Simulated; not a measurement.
# InSe (model structure): what the settings do to the optical spectrum

How far do the settings move the optical read-outs of InSe (model structure)? The cell was made here by substitution or stacking, whether or not such a phase is known.

Calculated with an electronic-structure code; DFT, PBE, plane-wave PAW, default files, scalar-relativistic, independent-particle optical response without local fields.

Report form: the programs' logs are mostly left out.

### 1. The starting structure

The cell holds 4 atoms: 2 In and 2 Se. Its edges and angles: a = 4.055 Å, b = 4.055 Å, c = 33.996 Å, α = 90.0°, β = 90.0°, γ = 60.0°. All Ga replaced by In in a single layer of GaSe. Vacuum lies along c. The height across the vacuum is the one that the program set for its solve, not the one typed.

Coordinates:

```cif
data_structure
_symmetry_space_group_name_H-M 'P 1'
_symmetry_Int_Tables_number 1
_cell_length_a 4.0549
_cell_length_b 4.0549
_cell_length_c 33.9956
_cell_angle_alpha 90.000
_cell_angle_beta 90.000
_cell_angle_gamma 60.000
_cell_volume 484.08
loop_
_atom_site_label
_atom_site_type_symbol
_atom_site_fract_x
_atom_site_fract_y
_atom_site_fract_z
_atom_site_occupancy
In1 In 0.00000 0.00000 0.26661 1
In2 In 0.00000 0.00000 0.34359 1
Se3 Se 0.66667 0.66667 0.38008 1
Se4 Se 0.66667 0.66667 0.23013 1
```

### 2. Relaxation

The structure was built or cut out here, so it is relaxed before any spectrum is computed.

This step: DFT, PBE, plane-wave PAW, default files, scalar-relativistic, relaxation.

Input file input.yaml:

```yaml
crystal:
  lattice:
    - [4.0549047, 0.0, 0.0]
    - [2.02745236, 3.51165048, 0.0]
    - [0.0, 0.0, 20.74487116]
  atoms:
    - { symbol: In, position: [0.0, 0.0, 0.43689915] }
    - { symbol: In, position: [0.0, 0.0, 0.56304777] }
    - { symbol: Se, position: [0.66666667, 0.66666667, 0.62286881] }
    - { symbol: Se, position: [0.66666667, 0.66666667, 0.37713119] }
  periodic: [true, true, false]
kpoints:
  mp_grid: { grid: [8, 8, 1] }
scf:
  occupations: { method: fermi_dirac, width: 0.05 }
hamiltonian:
  xc: pbe
  pseudopotentials: { kind: paw }
output:
  forces: true
  stress: true
relax:
  f_tol: 0.02
  max_steps: 50
  cell: {}
```

Command:

```
$ dft run input.yaml --threads 4 --pin off --max-ram 8192MiB --backend cpu --events-out ev --progress --plain --runs-dir out
```

The job ended after 14 s (4 threads of Intel Xeon Platinum 8488C (Sapphire Rapids), shared host; peak memory 0.9 GiB; 55 s of CPU time).

With the open boundary the program solves in a cell lengthened to 34.0 Å along the normal; volumes below are of that cell.

The steps of the relaxation:

```csv
step,energy less that of the first step (eV),largest force component (eV/Å),volume (Å³)
1,0.0000,1.0381,484.08
2,-0.1296,0.3405,488.76
3,-0.1468,0.1353,489.60
4,-0.1490,0.0268,490.53
5,-0.1491,0.0029,490.83
6*,-0.1494,0.0028,490.83
```

Relaxation steps marked * repeat the geometry before them on a plane-wave basis chosen anew for their cell, so energy and pressure can jump there.

The run keeps the 12 symmetry operations that it works with, so distortions that break them were not tested.

```csv
cell as run,before,after,change
a (Å),4.055,4.083,+0.7 %
b (Å),4.055,4.083,+0.7 %
```

The atoms that moved most (Å, along periodic axes as changes of fractional coordinates times the final cell, across vacuum about the mean position):

```csv
atom,dx,dy,dz,length
Se3,0.000,0.000,0.139,0.139
Se4,0.000,0.000,-0.139,0.139
In1,0.000,0.000,-0.104,0.104
In2,0.000,0.000,0.104,0.104
```

Final coordinates:

```xyz
4
Lattice="4.0831 0.0000 0.0000 2.0415 3.5361 0.0000 0.0000 0.0000 33.9956" Properties=species:S:1:pos:R:3
In    0.0000    0.0000    8.9597
In    0.0000    0.0000   11.7846
Se    4.0831    2.3574   13.0597
Se    4.0831    2.3574    7.6847
```

The relaxation ends with a largest force component of 0.0028 eV/Å.

### 3. Spectrum

The spectrum is a sum over vertical transitions between filled and empty bands at the fixed density, so many empty bands are needed.

This step: DFT, PBE, plane-wave PAW, default files, scalar-relativistic, independent-particle optical response without local fields.

Input file input.yaml:

```yaml
crystal:
  lattice:
    - [4.0830832647, -5.8e-09, 0.0]
    - [2.0415416374, 3.5360538301, 0.0]
    - [0.0, 0.0, 20.38]
  atoms:
    - { symbol: In, position: [0.0, 0.0, 0.4306943564] }
    - { symbol: In, position: [0.0, 0.0, 0.5693056436] }
    - { symbol: Se, position: [0.6666666667, 0.6666666667, 0.6318699145] }
    - { symbol: Se, position: [0.6666666667, 0.6666666667, 0.3681300855] }
kpoints:
  mp_grid: { grid: [8, 8, 1] }
scf:
  occupations: { method: fixed }
hamiltonian:
  xc: pbe
  pseudopotentials: { kind: paw }
output:
  optics:
    e_range: [0, 15]
    de: 0.05
    sigma: 0.1
    nscf_kmesh: { grid: [15, 15, 1] }
    bands: { spectra_wanted_up_to: 15 }
```

The job ended after 44 s (4 threads; peak memory 1.6 GiB; 2.7 min of CPU time).

Numbers from this step:

```
static polarisability along x                         : 5.099 Å
onset (0.5 % absorbance, or the direct gap if higher) : 1.857 eV
strongest absorbance peak                             : 4.193 eV
peak absorbance                                       : 24.86 %
least direct gap on the mesh                          : 1.474 eV
bands summed                                          : 91
spectra valid up to                                   : 20.71 eV
program's estimate of the k-sum error in Im epsilon   : 0.11 %
electrons in the f-sum                                : 23.69
```

The absorbance of the free sheet, E ∥ x or y has structure finer than the step of the table below, so its rows give means over 0.5 eV, whole bins alone (the curve runs from 0 to 15 eV). Peaks (eV: height): 4.20: 24.8, 5.05: 16.6, 6.10: 21.5, 8.95: 9.60.

The absorbance of the free sheet, E ∥ x or y by photon energy; means over each step:

photon energy (eV), absorbance of the free sheet, E ∥ x or y (%) and a bar:
```
      1.5        0.0 
      2.0        1.8 ##
      2.5        2.7 ###
      3.0        7.0 #########
      3.5       16.6 #####################
      4.0       23.7 ##############################
      4.5       17.3 ######################
      5.0       14.4 ##################
      5.5       14.0 ##################
      6.0       18.5 #######################
      6.5       15.5 ####################
      7.0       10.7 #############
      7.5        8.5 ###########
      8.0        8.3 ###########
      8.5        5.8 #######
      9.0        7.7 ##########
      9.5        7.6 ##########
     10.0        5.3 #######
     10.5        4.8 ######
     11.0        3.8 #####
     11.5        3.1 ####
     12.0        2.9 ####
     12.5        2.5 ###
     13.0        2.7 ###
     13.5        2.8 ####
     14.0        3.3 ####
     14.5        3.0 ####
```

### 4. Line width, 0.03 eV

The broadening is typed; it stands in for lifetimes and for the finite mesh, and it sets peak heights.

Changes to input.yaml since step 3:

```diff
@@ -21,3 +21,3 @@
     de: 0.05
-    sigma: 0.1
+    sigma: 0.03
     nscf_kmesh: { grid: [15, 15, 1] }
```

Wall time 46 s (4 threads); peak memory 1.6 GiB.

Read-outs, printed or worked out from the files:

| Quantity | Value |
| --- | --- |
| static polarisability along x | 5.097 Å |
| onset (0.5 % absorbance, or the direct gap if higher) | 1.902 eV |
| strongest absorbance peak | 3.647 eV |
| peak absorbance | 29.56 % |
| bands summed | 90 |
| spectra valid up to | 20.80 eV |
| program's estimate of the k-sum error in Im epsilon | 0.06 % |
| electrons in the f-sum | 23.59 |

The absorbance of the free sheet has structure finer than the step of the table below, so its rows give means over 0.5 eV, whole bins alone (the curve runs from 0 to 15 eV). Peaks (eV: height): base run 4.20: 24.8, 5.05: 16.6, 6.10: 21.5, 8.95: 9.60; line width, 0.03 eV 3.65: 29.5, 3.85: 28.6, 4.20: 28.0, 5.05: 18.5, 6.10: 24.4, 6.60: 17.4, 8.95: 11.4.

The runs together. The absorbance of the free sheet by photon energy; means over each step:

```csv
photon energy (eV),base run (%),"line width, 0.03 eV (%)"
1.5,0.00119,0
2.0,1.79,1.80
2.5,2.72,2.62
3.0,6.98,6.98
3.5,16.6,16.6
4.0,23.7,23.7
4.5,17.3,17.0
5.0,14.4,14.4
5.5,14.0,13.8
6.0,18.5,18.5
6.5,15.5,15.5
7.0,10.7,10.5
7.5,8.49,8.44
8.0,8.32,8.41
8.5,5.77,5.70
9.0,7.71,7.69
9.5,7.59,7.66
10.0,5.31,5.25
10.5,4.77,4.78
11.0,3.80,3.77
11.5,3.10,3.08
12.0,2.93,2.94
12.5,2.52,2.51
13.0,2.70,2.71
13.5,2.77,2.76
14.0,3.30,3.33
14.5,3.02,2.99
```

The static polarisability stays at 5.10 Å, the least direct gap stays at 1.47 eV, the onset goes from 1.86 to 1.90 eV and the strongest peak goes from 4.19 to 3.65 eV, at about the same cost.

### 5. Outcome

| Item | Value |
| --- | --- |
| static polarisability along x | 5.10 Å |
| onset (0.5 % absorbance, or the direct gap if higher) | 1.86 eV |
| strongest absorbance peak | 4.19 eV |
| peak absorbance | 24.9 % |

In words: The static polarisability changes by under 1 % in “line width, 0.03 eV”. In the base run the highest peak of the absorbance is 24.9 % of normally incident light, at 4.19 eV (E ∥ x, up to 15 eV). Excitons and phonon-assisted transitions are missing, and so are local fields; PBE gaps are as a rule too small, which pulls the onset down and the polarisability up. In the base run ε includes the program's bounded estimate of what the bands above those summed add. Spin-orbit coupling is left out although heavy atoms are present. In the base run the cell is 20.4 Å high, and the in-plane polarisability is (ε − 1) times that height over 4π; a run in another cell uses its own height.

[Logs are printed without paths, hosts, clocks, repeated set-up lines and the standing remarks that a program may print on its own settings, such as how far it seeks lower states.]

[Hosts, paths, dates, database ids (printed as entryN), source tags and the programs' standing remarks are cut or masked in the printed files.]
